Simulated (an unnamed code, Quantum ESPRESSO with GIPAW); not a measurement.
# From a field gradient to a quadrupolar line: 17O in P2O5

A plane-wave PAW calculation (PBEsol, the unnamed code) gives this electric field gradient, in 10²¹ V/m² and Cartesian axes, at one O site of P2O5 (atom 7; bridging P-O-P, 135°; site symmetry 1):

```
      8.1311        0.8847      -10.6492
      0.8847       -5.9636        1.1002
    -10.6492        1.1002       -2.1675
```

17O has spin 5/2, Q = -0.02558 barn and |γ|/2π = 5.7742 MHz/T. The cell is the P1 form of a database entry, atoms relaxed, static and at 0 K. The PAW files were made for PBE.

**Task.** Find C_Q, η_Q and ν_Q, and the shift and width of the central transition under fast MAS at 14.1 T and 16.4 T.

1. The tensor is symmetric and traceless. Its eigenvalues, ordered by size, are V_xx = -5.3954, V_yy = -9.4165 and V_zz = 14.8119.

2. η_Q = (V_xx − V_yy)/V_zz = 0.271.

3. C_Q = eQV_zz/h. One unit of 10²¹ V/m² with one barn gives 24.18 MHz, so C_Q = 24.18 × −0.02558 × 14.8119 = -9.161 MHz. A spectrum shows its size, not its sign.

4. ν_Q = 3C_Q/[2I(2I−1)] = 1.374 MHz in size, and P_Q = |C_Q|√(1 + η²/3) = 9.273 MHz.

5. The resonances lie at ν0 = 81.42 and 94.70 MHz, so ν_Q/ν0 is 0.017 at most and second order holds. The centre of gravity moves by δ_Q = −(3/40)(P_Q/ν0)² F × 10⁶ ppm, with F = [I(I+1) − 3/4]/[I²(2I−1)²] = 0.08: -77.8 ppm at 14.1 T and -57.5 ppm at 16.4 T.

6. Summing the second-order term over orientations gives a full width of 178 ppm (14 kHz) and 131 ppm (12 kHz). In ppm both fall as 1/B²: (14.1/16.4)² = 0.739. The spinning rate must pass the static width for this shape to show cleanly.

The run (unnamed code, SCF and fields at the nuclei, PBEsol, P2O5, 14 atoms, k-mesh 4×4×2, cutoff 420 eV) took 3.8 s on 4 threads of Arm Neoverse V1, shared host.

[Banner, clock, file and message-heading lines were taken out of the pw.x and gipaw.x logs.]

[Logs are printed without paths, hosts, clocks, repeated set-up lines and the standing remarks that a program may print on its own settings, such as how far it seeks lower states.]

[Hosts, paths, dates, database ids (printed as entryN), source tags and the programs' standing remarks are cut or masked in the printed files.]

[This study's Quantum ESPRESSO runs used a patched development version (8.0dev).]
